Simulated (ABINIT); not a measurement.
# Diamond (Fd-3m, 2 atoms a cell): a self-consistent loop beyond G0W0, cycle by cycle

Wanted: G0W0 and self-consistent gaps of Diamond (Fd-3m, 2 atoms a cell), with the cost of the cycles.

Program: ABINIT 10.8.3. Level of theory: LDA and many-body steps on it, plane waves. Results are calculated unless marked as measured.

**Experimental background.**

- Gap 5.47 eV: experimental band gap used as input; bulk crystal (quoted in “Enhanced Electron Emission Performance and Air‐Surface Stability in ScO‐Terminated Diamond for Thermionic Energy Converters”, 2024, pmc:11600692).

- Gap 5.5 eV: band gap, experimental literature value; bulk crystal (quoted in “Fermi level pinning by defects can explain the large reported carbon 1s binding energy variations in diamond”, 2019, arxiv:1902.02958).

This is a report of a sequence of runs, with most program output left out.

**1. The structure**

Symmetry: Fd-3m, No. 227, cubic system. Conventional cell: a = 3.567 Å, b = 3.567 Å, c = 3.567 Å, α = 90.00°, β = 90.00°, γ = 90.00°. Nearest to C lie 4 C at 1.54 Å.

Coordinates:

```cif
data_structure
_symmetry_space_group_name_H-M 'P 1'
_symmetry_Int_Tables_number 1
_cell_length_a 2.5221
_cell_length_b 2.5221
_cell_length_c 2.5221
_cell_angle_alpha 60.000
_cell_angle_beta 60.000
_cell_angle_gamma 60.000
_cell_volume 11.34
loop_
_atom_site_label
_atom_site_type_symbol
_atom_site_fract_x
_atom_site_fract_y
_atom_site_fract_z
_atom_site_occupancy
C1 C 0.00000 0.00000 0.00000 1
C2 C 0.25000 0.25000 0.25000 1
```

The cell and positions come from the Crystallography Open Database and are kept as given unless a step says otherwise.

**2. Empty states on the mesh, 6×6×6 mesh, 41 bands**

This step: ABINIT 10.8.3; DFT, LDA, plane waves, norm-conserving pseudopotentials.

The sums over transitions need many empty states on a uniform mesh; this step solves for them.

The input, run.abi:

```
acell 3*1.0 Angstrom
rprim 
  -0.000000000000 1.783370000000 1.783370000000
  1.783370000000 0.000000000000 1.783370000000
  1.783370000000 1.783370000000 0.000000000000
ntypat 1
znucl 6
natom 2
typat 1 1
xred 
  -0.000000000000 0.000000000000 -0.000000000000
  0.250000000000 0.250000000000 0.250000000000
pp_dirpath "pseudos"
pseudos "C.upf"
ecut 37
ngkpt 6 6 6
nshiftk 1
shiftk 0 0 0
kptopt 1
chksymbreak 0
irdden 1
istwfk *1
nband 41
prtvol 0
optdriver 6
gwr_task "HDIAGO"
paral_kgb 0
occopt 1
indata_prefix "in"
outdata_prefix "out"
tmpdata_prefix "tmp"
```

Command:

```
OMP_NUM_THREADS=1 mpirun -n 4 abinit run.abi > log
```

It took 3.1 s on 4 MPI ranks of Intel Xeon Platinum 8488C (Sapphire Rapids), shared host; peak memory 0.39 GiB; 12 s of CPU time.

This step gave:

- gap: 4.162 eV
- k of the valence top: 0, 0, 0
- k of the conduction bottom: 0.3333, 0.3333, 0
- least direct gap: 5.561 eV
- k points computed: 16
- lowest point of the top converged band, above the valence top: 87.6755 eV

On this mesh the gap is 4.162 eV.

The density comes from a self-consistent run that is not shown.

**3. Screening, 6×6×6 mesh, 33 bands, screening to 130.6 eV**

The RPA dielectric matrix is built and inverted for each q.

This step: RPA screening on LDA, plane waves, norm-conserving pseudopotentials.

run.abi, as its differences from that of step 2:

```diff
@@ -20,10 +20,11 @@
 chksymbreak 0
-irdden 1
 istwfk *1
-nband 41
-prtvol 0
-optdriver 6
-gwr_task "HDIAGO"
-paral_kgb 0
 occopt 1
+irdwfk 1
+optdriver 3
+nband 33
+ecuteps 4.8
+inclvkb 2
+awtr 1
+symchi 1
 indata_prefix "in"
```

Wall time 4.1 s (4 MPI ranks); peak memory 0.39 GiB.

Numbers from this step:

- ε∞ with local fields, on this mesh, along the program's q direction: 5.847
- the same without local fields: 6.223
- plasma frequency: 31.18 eV
- plane waves in the screening matrix: 51

Local fields lower ε∞ by 6 %. On a Γ-centred mesh this coarse the value itself is usually too large, while a short band sum pulls it down.

**4. G0W0**

The self-energy is evaluated for the states that the input lists, and the levels follow from it, in one-shot runs by the linearised quasiparticle equation.

This step: G0W0 on LDA, plane waves, norm-conserving pseudopotentials.

run.abi, as its differences from that of step 3:

```diff
@@ -23,8 +23,17 @@
 irdwfk 1
-optdriver 3
+optdriver 4
 nband 33
+gwcalctyp 0
+ecutsigx 37
+symsigma 1
+nkptgw 2
+kptgw 
+  0.0000000000 0.0000000000 0.0000000000
+  0.3333333333 0.3333333333 0.0000000000
+bdgw 
+  2 7
+  3 6
 ecuteps 4.8
-inclvkb 2
-awtr 1
-symchi 1
+irdscr 1
+ppmodel 1
 indata_prefix "in"
```

Wall time 2 s (4 MPI ranks); peak memory 0.13 GiB.

This step gave:

```yaml
g0w0_gap_on_the_points_computed: 5.519 eV
starting_gap_on_the_mesh: 4.162 eV
k_of_the_valence_top: 0, 0, 0
k_of_the_conduction_bottom: 0.3333, 0.3333, 0
z_at_the_valence_top: 0.832
z_at_the_conduction_bottom: 0.841
least_direct_g0w0_gap_on_the_computed_points: 7.289 eV
```

The gap on the mesh goes from 4.16 eV to 5.52 eV, a correction of +1.36 eV.

**5. evGW0, cycle 1**

This step: evGW0 on LDA, plane waves, norm-conserving pseudopotentials.

run.abi, as its differences from that of step 4:

```diff
@@ -25,12 +25,40 @@
 nband 33
-gwcalctyp 0
+gwcalctyp 10
 ecutsigx 37
 symsigma 1
-nkptgw 2
+nkptgw 16
 kptgw 
   0.0000000000 0.0000000000 0.0000000000
+  0.1666666667 0.0000000000 0.0000000000
+  0.3333333333 0.0000000000 0.0000000000
+  0.5000000000 0.0000000000 0.0000000000
+  0.1666666667 0.1666666667 0.0000000000
+  0.3333333333 0.1666666667 0.0000000000
+  0.5000000000 0.1666666667 0.0000000000
+  -0.3333333333 0.1666666667 0.0000000000
+  -0.1666666667 0.1666666667 0.0000000000
   0.3333333333 0.3333333333 0.0000000000
+  0.5000000000 0.3333333333 0.0000000000
+  -0.3333333333 0.3333333333 0.0000000000
+  0.5000000000 0.5000000000 0.0000000000
+  0.5000000000 0.3333333333 0.1666666667
+  -0.3333333333 0.3333333333 0.1666666667
+  -0.3333333333 0.5000000000 0.1666666667
 bdgw 
-  2 7
-  3 6
+  1 8
+  1 8
+  1 8
+  1 8
+  1 8
+  1 8
+  1 8
+  1 8
+  1 8
+  1 8
+  1 8
+  1 8
+  1 8
+  1 8
+  1 8
+  1 8
 ecuteps 4.8
```

Run time: 19 s. Hardware: 4 MPI ranks; peak memory 0.68 GiB.

Numbers from this step:

```
quasiparticle gap on the mesh                         : 5.780 eV
gap of the density functional on the mesh             : 4.162 eV
k of the valence top                                  : 0, 0, 0
k of the conduction bottom                            : 0.3333, 0.3333, 0
Z at the valence top                                  : 0.832
Z at the conduction bottom                            : 0.841
least direct quasiparticle gap on the computed points : 7.635 eV
```

Against G0W0 in ABINIT (6×6×6 mesh, 33 bands, screening to 130.6 eV, Godby-Needs plasmon pole), the gap moves by +0.261 eV. This first cycle still uses the starting levels; it takes the full correction, at all points of the mesh, and its linearised value is 5.519 eV.

**6. evGW0, cycle 2**

The corrected levels of the last cycle go back in.

run.abi, as its differences from that of step 5:

```diff
@@ -66,2 +66,3 @@
 ppmodel 1
+irdqps 1
 indata_prefix "in"
```

The job ended after 19 s (4 MPI ranks; peak memory 0.68 GiB; 74 s of CPU time).

This step gave:

- quasiparticle gap on the mesh: 5.673 eV
- gap of the density functional on the mesh: 4.162 eV
- k of the valence top: 0, 0, 0
- k of the conduction bottom: 0.3333, 0.3333, 0
- least direct quasiparticle gap on the computed points: 7.468 eV

Against the cycle before, the gap moves by −0.107 eV.

**7. evGW0, cycle 3**

run.abi is that of step 6.

It took 19 s on 4 MPI ranks; peak memory 0.68 GiB; 74 s of CPU time.

This step gave:

| Item | Value |
| --- | --- |
| quasiparticle gap on the mesh | 5.679 eV |
| gap of the density functional on the mesh | 4.162 eV |
| k of the valence top | 0, 0, 0 |
| k of the conduction bottom | 0.3333, 0.3333, 0 |
| least direct quasiparticle gap on the computed points | 7.481 eV |

Against the cycle before, the gap moves by +0.006 eV.

**8. Screening, 6×6×6 mesh, 33 bands, screening to 130.6 eV**

This step: RPA screening on LDA, plane waves, norm-conserving pseudopotentials.

The input, run.abi:

```
acell 3*1.0 Angstrom
rprim 
  -0.000000000000 1.783370000000 1.783370000000
  1.783370000000 0.000000000000 1.783370000000
  1.783370000000 1.783370000000 0.000000000000
ntypat 1
znucl 6
natom 2
typat 1 1
xred 
  -0.000000000000 0.000000000000 -0.000000000000
  0.250000000000 0.250000000000 0.250000000000
pp_dirpath "pseudos"
pseudos "C.upf"
ecut 37
ngkpt 6 6 6
nshiftk 1
shiftk 0 0 0
kptopt 1
chksymbreak 0
istwfk *1
occopt 1
irdwfk 1
optdriver 3
nband 33
ecuteps 4.8
inclvkb 2
awtr 1
symchi 1
gwcalctyp 10
mbpt_sciss 2.133 eV
nqptdm 1
qptdm 
  0 0 0
indata_prefix "in"
outdata_prefix "out"
tmpdata_prefix "tmp"
```

It took 1.5 s on 4 MPI ranks; peak memory 0.1 GiB.

Numbers from this step:

* ε∞ with local fields, on this mesh, along the program's q direction: 5.075
* the same without local fields: 5.356
* plasma frequency: 31.18 eV
* plane waves in the screening matrix: 51

This screening uses the functional's bands under a rigid shift, the mean opening of the cycle before.

**9. Screening, 6×6×6 mesh, 33 bands, screening to 130.6 eV**

This step: RPA screening on LDA from quasiparticle energies, plane waves, norm-conserving pseudopotentials.

run.abi, as its differences from that of step 8:

```diff
@@ -29,7 +29,21 @@
 symchi 1
+irdqps 1
 gwcalctyp 10
-mbpt_sciss 2.133 eV
-nqptdm 1
+nqptdm 15
 qptdm 
-  0 0 0
+  0.1666666667 0.0000000000 0.0000000000
+  0.3333333333 0.0000000000 0.0000000000
+  0.5000000000 0.0000000000 0.0000000000
+  0.1666666667 0.1666666667 0.0000000000
+  0.3333333333 0.1666666667 0.0000000000
+  0.5000000000 0.1666666667 0.0000000000
+  -0.3333333333 0.1666666667 0.0000000000
+  -0.1666666667 0.1666666667 0.0000000000
+  0.3333333333 0.3333333333 0.0000000000
+  0.5000000000 0.3333333333 0.0000000000
+  -0.3333333333 0.3333333333 0.0000000000
+  0.5000000000 0.5000000000 0.0000000000
+  0.5000000000 0.3333333333 0.1666666667
+  -0.3333333333 0.3333333333 0.1666666667
+  -0.3333333333 0.5000000000 0.1666666667
 indata_prefix "in"
```

The input, mrgscr.stdin:

```
2
merged
q0_SCR
out_SCR
1
```

Command:

```
OMP_NUM_THREADS=1 mpirun -n 4 abinit run.abi > log; mrgscr < mrgscr.stdin
```

Elapsed: 4.1 s, on 4 MPI ranks; peak memory 0.39 GiB; 16 s of CPU time.

This step gave:

```
plasma frequency                    : 31.18 eV
plane waves in the screening matrix : 51
```

This screening reads the quasiparticle levels of the cycle before.

**10. evGW, cycle 1**

This step: evGW on LDA, plane waves, norm-conserving pseudopotentials.

run.abi, as its differences from that of step 9:

```diff
@@ -23,12 +23,10 @@
 irdwfk 1
-optdriver 3
+optdriver 4
 nband 33
-ecuteps 4.8
-inclvkb 2
-awtr 1
-symchi 1
-irdqps 1
 gwcalctyp 10
-nqptdm 15
-qptdm 
+ecutsigx 37
+symsigma 1
+nkptgw 16
+kptgw 
+  0.0000000000 0.0000000000 0.0000000000
   0.1666666667 0.0000000000 0.0000000000
@@ -48,2 +46,23 @@
   -0.3333333333 0.5000000000 0.1666666667
+bdgw 
+  1 8
+  1 8
+  1 8
+  1 8
+  1 8
+  1 8
+  1 8
+  1 8
+  1 8
+  1 8
+  1 8
+  1 8
+  1 8
+  1 8
+  1 8
+  1 8
+ecuteps 4.8
+irdscr 1
+ppmodel 1
+irdqps 1
 indata_prefix "in"
```

Command:

```
OMP_NUM_THREADS=1 mpirun -n 4 abinit run.abi > log
```

Wall time 19 s (4 MPI ranks); peak memory 0.68 GiB; 75 s of CPU time.

Numbers from this step:

- quasiparticle gap on the mesh: 5.916 eV
- gap of the density functional on the mesh: 4.162 eV
- k of the valence top: 0, 0, 0
- k of the conduction bottom: 0.3333, 0.3333, 0
- least direct quasiparticle gap on the computed points: 7.729 eV

Against G0W0 in ABINIT (6×6×6 mesh, 33 bands, screening to 130.6 eV, Godby-Needs plasmon pole), the gap moves by +0.397 eV.

**11. Screening, 6×6×6 mesh, 33 bands, screening to 130.6 eV**

This step: RPA screening on LDA, plane waves, norm-conserving pseudopotentials.

The input, run.abi:

```
acell 3*1.0 Angstrom
rprim 
  -0.000000000000 1.783370000000 1.783370000000
  1.783370000000 0.000000000000 1.783370000000
  1.783370000000 1.783370000000 0.000000000000
ntypat 1
znucl 6
natom 2
typat 1 1
xred 
  -0.000000000000 0.000000000000 -0.000000000000
  0.250000000000 0.250000000000 0.250000000000
pp_dirpath "pseudos"
pseudos "C.upf"
ecut 37
ngkpt 6 6 6
nshiftk 1
shiftk 0 0 0
kptopt 1
chksymbreak 0
istwfk *1
occopt 1
irdwfk 1
optdriver 3
nband 33
ecuteps 4.8
inclvkb 2
awtr 1
symchi 1
gwcalctyp 10
mbpt_sciss 2.449 eV
nqptdm 1
qptdm 
  0 0 0
indata_prefix "in"
outdata_prefix "out"
tmpdata_prefix "tmp"
```

It took 1.6 s on 4 MPI ranks; peak memory 0.1 GiB.

Numbers from this step:

```yaml
eps_infinity_with_local_fields_on_this_mesh_along_the_program_s_q_direction: 4.983
the_same_without_local_fields: 5.253
plasma_frequency: 31.18 eV
plane_waves_in_the_screening_matrix: 51
```

This screening uses the functional's bands under a rigid shift, the mean opening of the cycle before.

**12. Screening, 6×6×6 mesh, 33 bands, screening to 130.6 eV**

This step: RPA screening on LDA from quasiparticle energies, plane waves, norm-conserving pseudopotentials.

run.abi, as its differences from that of step 11:

```diff
@@ -29,7 +29,21 @@
 symchi 1
+irdqps 1
 gwcalctyp 10
-mbpt_sciss 2.449 eV
-nqptdm 1
+nqptdm 15
 qptdm 
-  0 0 0
+  0.1666666667 0.0000000000 0.0000000000
+  0.3333333333 0.0000000000 0.0000000000
+  0.5000000000 0.0000000000 0.0000000000
+  0.1666666667 0.1666666667 0.0000000000
+  0.3333333333 0.1666666667 0.0000000000
+  0.5000000000 0.1666666667 0.0000000000
+  -0.3333333333 0.1666666667 0.0000000000
+  -0.1666666667 0.1666666667 0.0000000000
+  0.3333333333 0.3333333333 0.0000000000
+  0.5000000000 0.3333333333 0.0000000000
+  -0.3333333333 0.3333333333 0.0000000000
+  0.5000000000 0.5000000000 0.0000000000
+  0.5000000000 0.3333333333 0.1666666667
+  -0.3333333333 0.3333333333 0.1666666667
+  -0.3333333333 0.5000000000 0.1666666667
 indata_prefix "in"
```

mrgscr.stdin is that of step 9.

Command:

```
OMP_NUM_THREADS=1 mpirun -n 4 abinit run.abi > log; mrgscr < mrgscr.stdin
```

Elapsed: 4 s, on 4 MPI ranks; peak memory 0.39 GiB; 15 s of CPU time.

Numbers from this step:

```yaml
plasma_frequency: 31.18 eV
plane_waves_in_the_screening_matrix: 51
```

This screening reads the quasiparticle levels of the cycle before.

**13. evGW, cycle 2**

This step: evGW on LDA, plane waves, norm-conserving pseudopotentials.

run.abi, as its differences from that of step 12:

```diff
@@ -23,12 +23,10 @@
 irdwfk 1
-optdriver 3
+optdriver 4
 nband 33
-ecuteps 4.8
-inclvkb 2
-awtr 1
-symchi 1
-irdqps 1
 gwcalctyp 10
-nqptdm 15
-qptdm 
+ecutsigx 37
+symsigma 1
+nkptgw 16
+kptgw 
+  0.0000000000 0.0000000000 0.0000000000
   0.1666666667 0.0000000000 0.0000000000
@@ -48,2 +46,23 @@
   -0.3333333333 0.5000000000 0.1666666667
+bdgw 
+  1 8
+  1 8
+  1 8
+  1 8
+  1 8
+  1 8
+  1 8
+  1 8
+  1 8
+  1 8
+  1 8
+  1 8
+  1 8
+  1 8
+  1 8
+  1 8
+ecuteps 4.8
+irdscr 1
+ppmodel 1
+irdqps 1
 indata_prefix "in"
```

Command:

```
OMP_NUM_THREADS=1 mpirun -n 4 abinit run.abi > log
```

Run time: 19 s. Hardware: 4 MPI ranks; peak memory 0.68 GiB; 75 s of CPU time.

Numbers from this step:

```yaml
quasiparticle_gap_on_the_mesh: 5.938 eV
gap_of_the_density_functional_on_the_mesh: 4.162 eV
k_of_the_valence_top: 0, 0, 0
k_of_the_conduction_bottom: 0.3333, 0.3333, 0
least_direct_quasiparticle_gap_on_the_computed_points: 7.752 eV
```

Against the cycle before, the gap moves by +0.022 eV.

(Continued in part 2 of 2.)

[Paths, hosts, dates, memory and timing lines, banners, echoed tables and standing remarks are left out of the program output.]

[Logs are printed without paths, hosts, clocks, repeated set-up lines and the standing remarks that a program may print on its own settings, such as how far it seeks lower states.]

[Runs of the session that timed out or met a known fault of the program may be left out.]

[Hosts, paths, dates, database ids (printed as entryN), source tags and the programs' standing remarks are cut or masked in the printed files.]

[G0W0 gaps are taken among the corrected bands and points alone; a level outside them can change the order at an edge.]

[Where the unnamed code stands beside ABINIT at settings called matched, ABINIT's density can come from a denser mesh and the files from another edition; pairs whose starting gaps differed by over 0.03 eV were left out, so agreement reads better than it is.]
